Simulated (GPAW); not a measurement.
# In K-edge XANES of CaIn (Pm-3m), part 3 of 3

What does one-electron theory with a core hole give for the In K edge of CaIn (Pm-3m)?

GPAW 26.7.0; X-ray absorption from dipole matrix elements to empty bands, plane-wave PAW LDA.

So far. Step 6 (Spectrum with FCH, In atom 1): Against the first run the r.m.s. difference is 1 %. The highest intensity below 24 eV stays at 7.0 eV. Step 7 (Spectrum with HCH, In atom 1): Against the first run the r.m.s. difference is 2 %. The highest intensity below 24 eV goes from 7.0 eV (1.16) to 7.6 eV (1.15).

## Step 9: Spectrum with XCH, In atom 1

A smaller cell brings the holes closer; here they are 3.8 Å apart.

Changed against the first core-hole run: supercell atoms from 8 to 2; the field's mesh follows (5×5×5 to 6×6×6).

xas.py reads:

```python
import numpy as np
from ase import Atoms
from ase.parallel import parprint, paropen
from gpaw import GPAW, PW, FermiDirac, Mixer, MixerDif, setup_paths
from gpaw.test import gen
setup_paths.insert(0, '.')
gen('In', name='fch1s', xcname='LDA', corehole=(1, 0, 1), write_xml=True)
from gpaw.mpi import world
world.barrier()

atoms = Atoms('InCa',
    cell=[[3.84336532, 0, 0],
     [0, 3.84336532, 0],
     [0, 0, 3.84336532]],
    scaled_positions=[[0.5, 0.5, 0.5],
     [0, 0, 0]],
    pbc=True)
atoms.calc = calc = GPAW(legacy_gpaw=True, mode=PW(430), xc='LDA', setups={0: 'fch1s'},
    kpts={'size': (6, 6, 6), 'gamma': True}, occupations=FermiDirac(0.1),
    charge=-1, mixer=Mixer(0.1, 5, 50), maxiter=150,
    convergence={'density': 0.0001}, txt='scf.txt')
energy = atoms.get_potential_energy() + calc.get_reference_energy()
ef = calc.get_fermi_level()
out = dict(energy=energy, fermi=ef, forces=atoms.get_forces().tolist())
parprint(f'all-electron energy {energy:.4f} eV, Fermi level {ef:.4f} eV')
ev = np.array([[calc.get_eigenvalues(k, s) for k in range(len(calc.get_ibz_k_points()))] for s in range(calc.get_number_of_spins())])
out['homo'], out['lumo'], out['counts'] = ev[ev < ef].max(), ev[ev > ef].min(), sorted(set((ev < ef).sum((0, 2)).tolist()))
out['filled'] = (ev[:, 0] < ef).sum(1).tolist()

from ase.units import Ha
from gpaw.xas import dipole_matrix_elements
nb = int(calc.get_number_of_electrons() / 2) + 37
top = nb
nscf = calc.fixed_density(kpts={'size': (7, 7, 7), 'gamma': True},
    convergence={'eigenstates': 1.0}, txt='nscf.txt')
nscf.diagonalize_full_hamiltonian(nbands=nb)
cell = atoms.cell.array
ops = [cell.T @ U.T @ np.linalg.inv(cell.T) for U in nscf.wfs.kd.symmetry.op_scc]
E = np.arange(-6, 34, 0.1)
fwhm = np.interp(E, [4, 25], [7.91, 7.91])
Y, X, zero, highest = 0, 0, 1e9, 1e9
for spin in range(nscf.get_number_of_spins()):
    wfs = nscf.wfs
    A = dipole_matrix_elements(wfs.setups[0])
    eps = np.zeros((wfs.kd.nibzkpts, nb))
    d = np.zeros((3, A.shape[1], wfs.kd.nibzkpts, nb), complex)
    for kpt in wfs.kpt_u:
        if kpt.s == spin and 0 in kpt.P_ani:
            eps[kpt.k] = kpt.eps_n * Ha
            d[:, :, kpt.k] = (kpt.weight * wfs.nspins / 2) ** 0.5 * np.inner(A, kpt.P_ani[0])
    world.sum(eps)
    world.sum(d)
    T = np.einsum('amkn,bmkn->abkn', d, d.conj()).real
    T = sum(np.einsum('ai,ijkn,bj->abkn', R, T, R) for R in ops) / len(ops)
    empty = eps > ef
    zero, highest = min(zero, eps[empty].min()), min(highest, eps[:, top - 1].min())
    lines = [(eps, T, empty)] if spin == 0 else lines + [(eps, T, empty)]
for eps, T, empty in lines:
    f = np.einsum('aakn->akn', T).reshape(3, -1)
    x = eps.ravel() - zero
    w = np.interp(x, E, fwhm) / 2.35482
    g = np.exp(-0.5 * ((E[:, None] - x) / w) ** 2) / (w * (2 * np.pi) ** 0.5)
    Y = Y + (f * empty.ravel()) @ g.T
    X = X + (f * ~empty.ravel()) @ g.T
out.update(E=E.round(2).tolist(), xas=Y.tolist(), xes=X.tolist(), zero=zero, valid=highest - zero, nk=len(eps), nb=nb)
for i in range(0, len(E), 10):
    parprint(f'{E[i]:7.2f}', *(f'{v:10.3e}' for v in Y[:, i]))
import json
with paropen('out.json', 'w') as f:
    json.dump(out, f)
```

Command:

```sh
OMP_NUM_THREADS=1 mpirun -n 4 gpaw python xas.py
```

Numbers of over 12 decimals in the logs are rounded to 6 here.

What it wrote:

```text
Input parameters:
  charge: -1
  convergence: {density: 0.0001}
  kpts: {gamma: True,
         size: (6, 6, 6)}
  maxiter: 150
  mixer: {backend: pulay,
          beta: 0.1,
          method: separate,
          nmaxold: 5,
          weight: 50}
  mode: {ecut: 430.0,
         name: pw}
  occupations: {fixmagmom: False,
                name: fermi-dirac,
                width: 0.1}
  setups: {0: fch1s}

Initialize ...

[...]
*d    :    -0.255654
--------------------------------

Diagonalizing with gridspacing h=0.050

state   all-electron     PAW
-------------------------------
5s:      -0.660150    -0.661222
5p:      -0.387573    -0.389203
4d:      -1.255654    -1.256519
*f:                   -0.025681
-------------------------------
all-electron energy -150314.7246 eV, Fermi level 5.8845 eV
[...]
32.00  1.160e-08  1.160e-08  1.160e-08
  33.00  9.505e-09  9.505e-09  9.505e-09
[key lines of the parts left out:]
Converged after 18 iterations.
Dipole moment: (-0.000000, -0.000000, 0.000000) |e|*Ang
Free energy:    -15.427185
Fermi level: 5.88454
```

Wall time 21 s (4 MPI ranks of Arm Neoverse V2, shared host); peak memory 0.33 GiB; 83 s of CPU time.

These settings depart from the first run's and aren't meant as converged.

The scaled spectrum changes by 2 % r.m.s. The highest intensity below 24 eV goes from 7.0 eV (1.16) to 7.6 eV (1.15).

| E (eV) | first run | this run |
| --- | --- | --- |
| -2.0 | 0.32 | 0.37 |
| -0.5 | 0.50 | 0.55 |
| 1.0 | 0.70 | 0.74 |
| 2.5 | 0.89 | 0.90 |
| 4.0 | 1.04 | 1.02 |
| 5.5 | 1.13 | 1.11 |
| 7.0 | 1.16 | 1.15 |
| 8.5 | 1.14 | 1.15 |
| 10.0 | 1.09 | 1.11 |
| 11.5 | 1.03 | 1.06 |
| 13.0 | 1.00 | 1.02 |
| 14.5 | 0.98 | 0.99 |
| 16.0 | 0.98 | 0.96 |
| 17.5 | 0.97 | 0.94 |
| 19.0 | 0.95 | 0.91 |
| 20.5 | 0.94 | 0.90 |
| 22.0 | 0.93 | 0.92 |
| 23.5 | 0.95 | 0.95 |
| 25.0 | 0.98 | 0.99 |
| 26.5 | 1.00 | 1.01 |
| 28.0 | 1.00 | 0.99 |
| 29.5 | 0.96 | 0.91 |

## Step 10: With and without the hole

Both curves are counted from their own zero, so only the shift of weight within the empty states shows.

| E (eV) | no hole | XCH |
| --- | --- | --- |
| -2.0 | 0.30 | 0.32 |
| -1.0 | 0.41 | 0.44 |
| 0.0 | 0.53 | 0.57 |
| 1.0 | 0.65 | 0.70 |
| 2.0 | 0.76 | 0.83 |
| 3.0 | 0.87 | 0.94 |
| 4.0 | 0.96 | 1.04 |
| 5.0 | 1.04 | 1.11 |
| 6.0 | 1.10 | 1.15 |
| 7.0 | 1.14 | 1.16 |
| 8.0 | 1.15 | 1.16 |
| 9.0 | 1.14 | 1.13 |
| 10.0 | 1.12 | 1.09 |
| 11.0 | 1.09 | 1.05 |
| 12.0 | 1.06 | 1.02 |
| 13.0 | 1.04 | 1.00 |
| 14.0 | 1.02 | 0.98 |
| 15.0 | 1.02 | 0.98 |
| 16.0 | 1.01 | 0.98 |
| 17.0 | 1.01 | 0.97 |
| 18.0 | 1.00 | 0.96 |
| 19.0 | 0.99 | 0.95 |
| 20.0 | 0.98 | 0.94 |
| 21.0 | 0.97 | 0.93 |
| 22.0 | 0.96 | 0.93 |
| 23.0 | 0.96 | 0.94 |
| 24.0 | 0.98 | 0.96 |
| 25.0 | 0.99 | 0.98 |
| 26.0 | 1.01 | 1.00 |
| 27.0 | 1.02 | 1.01 |
| 28.0 | 1.02 | 1.00 |
| 29.0 | 0.99 | 0.98 |
| 30.0 | 0.93 | 0.94 |

With each curve scaled to its own mean, the area from −2 to 6 eV with the hole is 6.3 against 5.9, and the centre of weight from −1 to 20 eV moves by -0.2 eV (first and strongest maxima below 20 eV: 8.2 eV (1.15) without the hole, 7.0 eV (1.16) with it), a small effect on these measures.

## Step 11: Outcome

```yaml
absorber_and_edge: In K, atom 1 of the ground-state input (counted from 1)
surroundings: 8 Ca at 3.33 Å and 6 In at 3.84 Å (cube and octahedron, as in bcc, site symmetry m-3m)
highest_intensity_below_24_ev: 7.0 eV above the zero, height 1.16
```

The In K edge of atom 1, with 8 Ca at 3.33 Å and 6 In at 3.84 Å (cube and octahedron, as in bcc, site symmetry m-3m), has its highest intensity of the first 24 eV at 7.0 eV above the zero, 1.2 times the mean level of the first 20 eV (Gaussian full width 7.91 eV). With each curve scaled to its own mean, the area from −2 to 6 eV with the hole is 6.3 against 5.9, and the centre of weight from −1 to 20 eV moves by -0.2 eV (first and strongest maxima below 20 eV: 8.2 eV (1.15) without the hole, 7.0 eV (1.16) with it), a small effect on these measures. Changing the core hole to FCH alters the shape by 1 % r.m.s., so the result is insensitive to this choice. Changing the core hole from full to half alters the shape by 2 % r.m.s., so the result is insensitive to this choice. A cell with holes 3.8 Å apart changes the curve by 2 % r.m.s. (2 % after the best shift). The script folds with a Gaussian, whereas the core hole's own line is a Lorentzian, so the onset is too steep and the first peak too high. Lifetime broadening is put in by hand, and intensities beyond about 20 eV depend on it and on the partial waves. The structure is a computed Materials Project entry and may be a hypothetical form.

[Banner, clock and machine lines of the logs are left out without a mark of their own.]

[Logs are printed without paths, hosts, clocks, repeated set-up lines and the standing remarks that a program may print on its own settings, such as how far it seeks lower states.]

[Hosts, paths, dates, database ids (printed as entryN), source tags and the programs' standing remarks are cut or masked in the printed files.]

[Lists of maxima count a maximum above −3 eV only where it reaches 4 % of the highest in the window and stands out from its surroundings by 2 % of it (1.5 % where it reaches 55 %); shoulders and weaker maxima are passed over, and of the rest the first, up to two pre-edge ones and the few strongest are named.]
